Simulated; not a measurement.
# Y2S3 (Pnma): Cl_S, q = +1

Aim: the structure, spin and electronic states of Cl_S in Y2S3 (Pnma) with charge +1. The model is a cell of 80 host atoms with 1 S taken out and 1 Cl put in.

Calculated with an electronic-structure code; plane-wave PAW DFT, PBEsol; relaxation and single points of a defect supercell at fixed charge in a uniform background.

### 1. The starting structure

The cell holds 80 atoms: 32 Y, 47 S and 1 Cl. Its edges and angles: a = 10.539 Å, b = 15.315 Å, c = 10.284 Å, α = 90.0°, β = 90.0°, γ = 90.0°. It derives from Y2S3 (space group Pnma). Nearest the centre at fractional (0.455, 0.438, 0.374): Cl31 at 0.00 Å, Y21 at 2.74 Å, Y41 at 2.74 Å, Y27 at 2.80 Å, Y47 at 2.80 Å, Y25 at 2.81 Å, S29 at 3.36 Å, S49 at 3.36 Å. The cell carries charge +1.

Structure file:

```xyz
80
Lattice="10.5385 0.0000 0.0000 0.0000 15.3147 0.0000 0.0000 0.0000 10.2840" Properties=species:S:1:pos:R:3 pbc="T T T"
Y     5.1590    0.9572    1.9235
Y    10.4283    0.9572    3.2185
Y     5.3795    2.8715    8.3606
Y     0.1102    2.8715    7.0655
Y     7.3043    2.8715    5.1152
Y     2.0350    2.8715    0.0268
Y     3.2342    0.9572    5.1689
Y     8.5035    0.9572   10.2572
S     5.7479    0.9572    6.4352
S     0.4786    0.9572    8.9909
S     4.7907    2.8715    3.8488
S    10.0600    2.8715    1.2932
S     6.5346    2.8715    0.5723
S     1.2653    2.8715    4.5697
S     4.0039    0.9572    9.7117
S     9.2732    0.9572    5.7144
S     7.6761    0.9572    3.1003
S     2.4068    0.9572    2.0417
S     2.8625    2.8715    7.1837
S     8.1317    2.8715    8.2424
Y     5.1590    4.7858    1.9235
Y    10.4283    4.7858    3.2185
Y     5.3795    6.7002    8.3606
Y     0.1102    6.7002    7.0655
Y     7.3043    6.7002    5.1152
Y     2.0350    6.7002    0.0268
Y     3.2342    4.7858    5.1689
Y     8.5035    4.7858   10.2572
S     5.7479    4.7858    6.4352
S     0.4786    4.7858    8.9909
Cl    4.7907    6.7002    3.8488
S    10.0600    6.7002    1.2932
S     6.5346    6.7002    0.5723
S     1.2653    6.7002    4.5697
S     4.0039    4.7858    9.7117
S     9.2732    4.7858    5.7144
S     7.6761    4.7858    3.1003
S     2.4068    4.7858    2.0417
S     2.8625    6.7002    7.1837
S     8.1317    6.7002    8.2424
Y     5.1590    8.6145    1.9235
Y    10.4283    8.6145    3.2185
Y     5.3795   10.5289    8.3606
Y     0.1102   10.5289    7.0655
Y     7.3043   10.5289    5.1152
Y     2.0350   10.5289    0.0268
Y     3.2342    8.6145    5.1689
Y     8.5035    8.6145   10.2572
S     5.7479    8.6145    6.4352
S     0.4786    8.6145    8.9909
S     4.7907   10.5289    3.8488
S    10.0600   10.5289    1.2932
S     6.5346   10.5289    0.5723
S     1.2653   10.5289    4.5697
S     4.0039    8.6145    9.7117
S     9.2732    8.6145    5.7144
S     7.6761    8.6145    3.1003
S     2.4068    8.6145    2.0417
S     2.8625   10.5289    7.1837
S     8.1317   10.5289    8.2424
Y     5.1590   12.4432    1.9235
Y    10.4283   12.4432    3.2185
Y     5.3795   14.3575    8.3606
Y     0.1102   14.3575    7.0655
Y     7.3043   14.3575    5.1152
Y     2.0350   14.3575    0.0268
Y     3.2342   12.4432    5.1689
Y     8.5035   12.4432   10.2572
S     5.7479   12.4432    6.4352
S     0.4786   12.4432    8.9909
S     4.7907   14.3575    3.8488
S    10.0600   14.3575    1.2932
S     6.5346   14.3575    0.5723
S     1.2653   14.3575    4.5697
S     4.0039   12.4432    9.7117
S     9.2732   12.4432    5.7144
S     7.6761   12.4432    3.1003
S     2.4068   12.4432    2.0417
S     2.8625   14.3575    7.1837
S     8.1317   14.3575    8.2424
```

The host's dielectric constants go in as inputs: (8.76, 8.51, 9.09) for the electrons alone, (17.61, 17.53, 18.94) with the ions, computed on the host (DFPT, PBEsol).

The cell's shortest repeat is 10.3 Å.

### 2. Geometry, PBEsol

Random displacements of about 0.05 Å break the site symmetry at the start, so that the relaxation can reach a distorted minimum if there is one. Forces are taken at the zone centre alone. The cell holds 1 electron fewer than the neutral one, with a uniform background that keeps it neutral on the whole.

Contents of qp1.relax/input.yaml:

```yaml
crystal:
  lattice:
    - [10.5385497, 0.0, 0.0]
    - [0.0, 3.82867741, 0.0]
    - [0.0, 0.0, 10.28404068]
  atoms:
    - { symbol: "Y", position: [0.48953918, 0.25, 0.18703628] }
    - { symbol: "Y", position: [0.98953918, 0.25, 0.31296372] }
    - { symbol: "Y", position: [0.51046082, 0.75, 0.81296372] }
    - { symbol: "Y", position: [0.01046082, 0.75, 0.68703628] }
    - { symbol: "Y", position: [0.69310529, 0.75, 0.49738964] }
    - { symbol: "Y", position: [0.19310529, 0.75, 0.00261036] }
    - { symbol: "Y", position: [0.30689471, 0.25, 0.50261036] }
    - { symbol: "Y", position: [0.80689471, 0.25, 0.99738964] }
    - { symbol: S, position: [0.54541285, 0.25, 0.62574732] }
    - { symbol: S, position: [0.04541285, 0.25, 0.87425268] }
    - { symbol: S, position: [0.45458715, 0.75, 0.37425268] }
    - { symbol: S, position: [0.95458715, 0.75, 0.12574732] }
    - { symbol: S, position: [0.62006841, 0.75, 0.05565344] }
    - { symbol: S, position: [0.12006841, 0.75, 0.44434656] }
    - { symbol: S, position: [0.37993159, 0.25, 0.94434656] }
    - { symbol: S, position: [0.87993159, 0.25, 0.55565344] }
    - { symbol: S, position: [0.72838165, 0.25, 0.30147189] }
    - { symbol: S, position: [0.22838165, 0.25, 0.19852811] }
    - { symbol: S, position: [0.27161835, 0.75, 0.69852811] }
    - { symbol: S, position: [0.77161835, 0.75, 0.80147189] }
  supercell: [1, 4, 1]
  defects: [{ substitution: { at: 30, symbol: Cl } }]
total_charge: 1
basis:
  ecutwfc: 420
  xc_grid: 2
hamiltonian:
  xc: pbesol
kpoints:
  mp_grid: { grid: [1, 1, 1] }
scf:
  occupations: { method: fixed }
  max_iter: 80
output:
  forces: true
  charged_corrections:
    epsilon: [8.76, 8.51, 9.09]
    static_epsilon: [17.61, 17.53, 18.94]
relax:
  f_tol: 0.02
  max_steps: 80
  random_displacement: { amplitude: 0.05, seed: 7947 }
checkpoint:
  write: "../qp1.relax.run"
  compress: false
  write_wavefunctions: true
  write_every: 100000
```

Run with:

```
> dft run input.yaml --threads 4 --pin off --max-ram 6594MiB --backend cpu --events-out ev --progress --plain --runs-dir out
```

Numbers of over 12 decimals in the logs are rounded to 6 here.

The program printed:

```text
[... repeated set-up lines and file paths are left out, and long positions are rounded to six places ...]
Engine: dft, aarch64-unknown-linux-gnu
Pseudopotentials: kind: paw
Pseudopotential: Y, paw, valence charge 11, recommended cutoff 420 eV (normal), Y.paw
Pseudopotential: S, paw, valence charge 6, recommended cutoff 420 eV (normal), S.paw
Pseudopotential: Cl, paw, valence charge 7, recommended cutoff 420 eV (normal), Cl.paw
Functional definition: PBEsol
  exchange = pbesol_x
  correlation = pbesol_c
Crystal: 80 atoms, lattice volume = 1659.791 Å³
Basis set: ecut = 420 eV, 32499 PW (Γ), exchange–correlation on 144×216×144 points (8 copies of the dense FFT grid, shifted against one another)
Bands: 400, of which v1, the nominal top of the filled ones, is band 320 counted from 1 (319 counted from 0)
Symmetry: 1 space group operations
k-points: 1
Non-local potential: Y, projectors of the file, l = 0: 3, l = 1: 2, l = 2: 2, l = 3: 1
Non-local potential: S, projectors of the file, l = 0: 2, l = 1: 2, l = 2: 2
Non-local potential: Cl, projectors of the file, l = 0: 2, l = 1: 2, l = 2: 2
PAW form: soft (Blöchl's): semilocal exchange-correlation on the pseudo side does not see the compensation charge
PAW frozen core: Y, regenerated for the run's functional, and the local potential with it (the file was generated under x = pbe(κ = 0.804, μ = 0.219515), c = pbe(β = 0.066725))
PAW frozen core: S, regenerated for the run's functional, and the local potential with it (the file was generated under x = pbe(κ = 0.804, μ = 0.219515), c = pbe(β = 0.066725))
PAW frozen core: Cl, regenerated for the run's functional, and the local potential with it (the file was generated under x = pbe(κ = 0.804, μ = 0.219515), c = pbe(β = 0.066725))
PAW one-centre angular grid: Y, 590 points (default); XC on 64 Gauss nodes
PAW one-centre angular grid: S, 110 points (default); XC on 64 Gauss nodes
PAW one-centre angular grid: Cl, 110 points (default); XC on 64 Gauss nodes
Initial density: superposition of atomic densities (neutral atoms scaled as one to the charged cell's electrons: chi_scale 0, normalization atom), corrected by the library's trained network
Initial wavefunctions: pseudopotential atomic-orbital guess
Functional: x = pbesol(κ = 0.804, μ = 0.123457), c = pbesol(β = 0.046)
SCF iter   1: F=—  HF=-164275.775254 eV  |F-HF|=—  |Δ(HF+E_count)|=         —  Δρ=5.68e-3  dr2=8.59e-1  ethr=1.77e-3  ⟨swp⟩=4.0  Hψ=1272  notcnv=0  defer=76
preconditioner: auto → Resta (q_TF=auto, 2.328 Å⁻¹)  ε∞=5.8  [insulator: Δε(μ)=0.308 eV  Ē_g=8.137 eV  n_scr=350 (ndim 8)  ℏωp=17.9 eV  f_vac=0.000  ε∞_Penn≈5.8]
SCF iter   2: F=—  HF=-164275.596493 eV  |F-HF|=—  |Δ(HF+E_count)|=   1.79e-1  Δρ=2.12e-3  dr2=8.39e-2  ethr=1.34e-4  ⟨swp⟩=2.0  Hψ=571  notcnv=0  defer=77
SCF iter   3: F=—  HF=-164275.590474 eV  |F-HF|=—  |Δ(HF+E_count)|=   6.02e-3  Δρ=6.83e-4  dr2=6.04e-3  ethr=1.31e-5  ⟨swp⟩=3.0  Hψ=471  notcnv=0  defer=78
SCF iter   4: F=—  HF=-164275.594178 eV  |F-HF|=—  |Δ(HF+E_count)|=   3.70e-3  Δρ=9.44e-5  dr2=2.33e-4  ethr=9.43e-7  ⟨swp⟩=3.0  Hψ=838  notcnv=0  defer=78
SCF iter   5: F=—  HF=-164275.594199 eV  |F-HF|=—  |Δ(HF+E_count)|=   2.02e-5  Δρ=2.93e-5  dr2=2.35e-5  ethr=3.63e-8  ⟨swp⟩=2.0  Hψ=467  notcnv=0  defer=78
SCF iter   6: F=-164275.594204 eV  HF=-164275.594204 eV  |F-HF|=2.75e-7  |Δ(HF+E_count)|=   5.62e-6  Δρ=7.89e-6  dr2=1.73e-6  ethr=1.56e-9  ⟨swp⟩=4.0  Hψ=1030  notcnv=0
SCF 1 converged in 6 iterations: F = -164275.594204 eV  dr2 = 1.73e-6
  greatest PAW one-centre occupation: 0.993 electrons in one spin orbital (limit 2), on the Y atom at site 1 (counted from 0), in its partial waves of l = 0
relax step   1: F+E_penalty+E_count = -164275.59420388 eV  Δ(F+E_penalty+E_count) = +0.000e0 eV  max|allowed force component| = 1.512e0 eV/Å  Δτ_max = 0.0000 Å  (6 SCF iters, dr2 threshold 1.00e-5 eV, accepted)
[... the SCF cycles and remarks between the steps are left out from here to the last step ...]
relax step   2: F+E_penalty+E_count = -164276.36427387 eV  Δ(F+E_penalty+E_count) = -7.701e-1 eV  max|allowed force component| = 1.236e0 eV/Å  Δτ_max = 0.1948 Å  (5 SCF iters, dr2 threshold 1.00e-4 eV, accepted)
relax step   3: F+E_penalty+E_count = -164276.85083640 eV  Δ(F+E_penalty+E_count) = -4.866e-1 eV  max|allowed force component| = 1.062e-1 eV/Å  Δτ_max = 0.0807 Å  (4 SCF iters, dr2 threshold 9.55e-5 eV, accepted)
relax step   4: F+E_penalty+E_count = -164276.85944984 eV  Δ(F+E_penalty+E_count) = -8.613e-3 eV  max|allowed force component| = 4.116e-2 eV/Å  Δτ_max = 0.0203 Å  (5 SCF iters, dr2 threshold 7.05e-7 eV, accepted)
relax step   5: F+E_penalty+E_count = -164276.86068526 eV  Δ(F+E_penalty+E_count) = -1.235e-3 eV  max|allowed force component| = 3.209e-2 eV/Å  Δτ_max = 0.0137 Å  (5 SCF iters, accepted)
SCF iter   1: F=—  HF=-164276.858586 eV  |F-HF|=—  |Δ(HF+E_count)|=         —  Δρ=1.22e-4  dr2=3.44e-4  ethr=4.85e-7  ⟨swp⟩=4.0  Hψ=740  notcnv=0  defer=78
SCF iter   2: F=—  HF=-164276.858516 eV  |F-HF|=—  |Δ(HF+E_count)|=   6.97e-5  Δρ=6.04e-5  dr2=6.70e-5  ethr=5.37e-8  ⟨swp⟩=2.0  Hψ=608  notcnv=0  defer=76
SCF iter   3: F=—  HF=-164276.861007 eV  |F-HF|=—  |Δ(HF+E_count)|=   2.49e-3  Δρ=1.18e-5  dr2=2.30e-6  ethr=1.05e-8  ⟨swp⟩=2.0  Hψ=608  notcnv=0  defer=76
SCF iter   4: F=—  HF=-164276.861007 eV  |F-HF|=—  |Δ(HF+E_count)|=   7.54e-8  Δρ=2.02e-6  dr2=1.02e-7  ethr=3.60e-10  ⟨swp⟩=2.0  Hψ=642  notcnv=0  defer=76
SCF iter   5: F=-164276.861007 eV  HF=-164276.861007 eV  |F-HF|=1.63e-9  |Δ(HF+E_count)|=   5.97e-9  Δρ=5.66e-7  dr2=8.69e-9  ethr=1.56e-11  ⟨swp⟩=3.0  Hψ=1042  notcnv=0
SCF 6 converged in 5 iterations: F = -164276.861007 eV  dr2 = 8.69e-9
relax step   6: F+E_penalty+E_count = -164276.86100711 eV  Δ(F+E_penalty+E_count) = -3.219e-4 eV  max|allowed force component| = 4.822e-3 eV/Å  Δτ_max = 0.0076 Å  (5 SCF iters, accepted)
NSCF: frozen V_eff on 1 k-points
the band table was solved once a step of the walk had ended and its energy, with any forces and stress, was formed, with the checks that follow a solve (1730 applications of the Hamiltonian). They found nothing against the state; [...]
SCF converged after 5 iterations
Free energy (F): -164276.861007 eV
Harris-Foulkes:  -164276.861007 eV  (|F-HF|=1.63e-9)
Internal energy: -164276.861007 eV  (E = F + TS)
E sigma→0 (E₀):  -164276.861007 eV
Fermi energy:    9.197349 eV
--- Per-component energies (eV) ---
  E_band       = -2826.065089
  E_kinetic    = 15013.339094
  E_local      = -22374.286426  (includes V_loc(G=0)·N_el)
  E_nonlocal   = 2999.409959
  E_hartree    = 7089.028766
  E_xc         = -10194.196896
  E_vxc        = -10669.779431  (∫ρ·V_xc dr)
  E_paw        = -116845.009249  (= ΣΔE_a)
  E_vpaw       = -1972.805837  (= ΣTr[D̂ρ^β])
  E_aug_tail   = 0.000245  (compensation charges beyond the density's cutoff)
  E_ewald      = -39972.897277
  E_core_change = 7.750778  (= ΣΔE_core)
  E_smearing   = -0.000000  (= −TS)
  E_closure    = -0.000000  (closes the sum)
  E_deformation_potential = 16.912737  (in the stress; not in F)
  Σ components = -164276.861007   (vs F -164276.861007, Δ=0.00e0)
--- Forces (eV/Å), atoms counted from 1 ---
  atom   1  Y     -0.00087987     0.00252170     0.00068012
  atom   2  Y      0.00125350     0.00094790     0.00075672
  [... 18 atoms left out ...]
  atom  21  Y     -0.00040537     0.00391347     0.00174058
  [... 3 atoms left out ...]
  atom  25  Y      0.00482113    -0.00046755     0.00190516
  [... 1 atom left out ...]
  atom  27  Y     -0.00010707     0.00039045     0.00038837
  [... 1 atom left out ...]
  atom  29  S      0.00077255    -0.00039598    -0.00083343
  [... 1 atom left out ...]
  atom  31  Cl     0.00094077    -0.00022390    -0.00285415
  [... 6 atoms left out ...]
  atom  38  S     -0.00136070    -0.00141936    -0.00049337
  [... 2 atoms left out ...]
  atom  41  Y      0.00131670    -0.00261846     0.00150275
  [... 5 atoms left out ...]
  atom  47  Y     -0.00075331    -0.00080581    -0.00054224
  [... 1 atom left out ...]
  atom  49  S      0.00080282     0.00038759    -0.00217474
  [... 8 atoms left out ...]
  atom  58  S     -0.00160358     0.00071384     0.00018454
  [... 22 atoms left out ...]
  max |Σ_I F_I| component: 3.25e-5 eV/Å
--- Charged-cell corrections in eV (Makov–Payne, q = +1.000 e, ε = [17.610, 17.530, 18.940]) ---
  F (periodic)     = -164276.861007  (uncorrected; the corrections below are reported, never added to it)
  E_corr1          = +0.089861  (monopole, q²α_M/2ε̄L, of the cell on which ε is isotropic)
  F Makov-Payne    = -164276.771147  (F + E_corr1; no measured alignment; for a localised charge, not one spread in a band: unchecked)
  no potential alignment in this run, which stands beside a crystal: run the host's input off dft write-host-input, and read the two finished runs by dft place-levels (neither reads a slab, a wire or a sheet, whose cell leaves a vacuum)
--- Band table (eV) ---
  k-point 0: bands = ["-32.7806", "-32.7768", "-32.7319", "-32.7122", [... 392 left out ...] "13.6365", "13.6447", "13.6779", "13.6824"]
--- Relaxed structure (6 steps of the walk, 6 accepted, 0 SCFs on fresh bases) ---
  F+E_penalty+E_count = -164276.86100711 eV   max|allowed force component| = 4.822e-3 eV/Å
  atoms:
    - { symbol: Y, position: [0.489952, 0.061650, 0.186132] }
    - { symbol: Y, position: [0.988562, 0.062079, 0.314993] }
    [... 18 atoms left out ...]
    - { symbol: Y, position: [0.492180, 0.308245, 0.180312] }
    [... 3 atoms left out ...]
    - { symbol: Y, position: [0.701284, 0.437416, 0.508012] }
    [... 1 atom left out ...]
    - { symbol: Y, position: [0.302617, 0.308501, 0.504729] }
    [... 1 atom left out ...]
    - { symbol: S, position: [0.544458, 0.313449, 0.624946] }
    [... 1 atom left out ...]
    - { symbol: Cl, position: [0.454489, 0.437421, 0.373217] }
    [... 6 atoms left out ...]
    - { symbol: S, position: [0.230953, 0.313600, 0.201826] }
    [... 2 atoms left out ...]
    - { symbol: Y, position: [0.492135, 0.566565, 0.180317] }
    [... 5 atoms left out ...]
    - { symbol: Y, position: [0.302627, 0.566333, 0.504777] }
    [... 1 atom left out ...]
    - { symbol: S, position: [0.544465, 0.561385, 0.624981] }
    [... 8 atoms left out ...]
    - { symbol: S, position: [0.230929, 0.561247, 0.201801] }
    [... 22 atoms left out ...]
```

Elapsed: 77 s, on 4 threads of Arm Neoverse V1, shared host; peak memory 2.2 GiB.

Relaxation path:

| step | energy less that of the first step (eV) | largest force component (eV/Å) |
| --- | --- | --- |
| 1 | 0.0000 | 1.5119 |
| 2 | -0.7701 | 1.2360 |
| 3 | -1.2566 | 0.1062 |
| 4 | -1.2652 | 0.0412 |
| 5 | -1.2665 | 0.0321 |
| 6 | -1.2668 | 0.0048 |

The atoms that moved most (Å, from the sites as typed, ahead of the random displacement, the mean shift of all atoms taken out):

| atom | dx | dy | dz | length |
| --- | --- | --- | --- | --- |
| Y25 | 0.086 | 0.000 | 0.105 | 0.136 |
| Y21 | 0.028 | -0.064 | -0.073 | 0.101 |
| Y41 | 0.028 | 0.064 | -0.073 | 0.101 |
| S57 | -0.051 | -0.045 | 0.066 | 0.095 |
| S37 | -0.051 | 0.045 | 0.066 | 0.095 |
| Y47 | -0.045 | 0.060 | 0.018 | 0.077 |
| Y27 | -0.045 | -0.060 | 0.018 | 0.077 |
| S39 | 0.035 | 0.000 | -0.057 | 0.067 |

The largest force component ends at 0.0048 eV/Å, within the tolerance of 0.02 eV/Å. The energy fell by 1.27 eV, counted from the randomly displaced start.

Neighbours of Cl31 at the end:

| atom | distance (Å) |
| --- | --- |
| Y41 | 2.829 |
| Y21 | 2.830 |
| Y27 | 2.879 |
| Y47 | 2.879 |
| Y25 | 2.947 |
| S29 | 3.347 |
| S49 | 3.348 |
| S57 | 3.461 |
| S37 | 3.461 |
| S38 | 3.500 |
| S58 | 3.501 |

(Part 1 of 2 ends here.)

[Logs are printed without paths, hosts, clocks, repeated set-up lines and the standing remarks that a program may print on its own settings, such as how far it seeks lower states.]

[Hosts, paths, dates, database ids (printed as entryN), source tags and the programs' standing remarks are cut or masked in the printed files.]

[A defect's name tells the site on which it was built; relaxed atoms can leave that site.]

[For some hosts the program warned that the k-mesh of the response run may be too coarse for force constants and the static dielectric constant; such warnings are not shown here.]
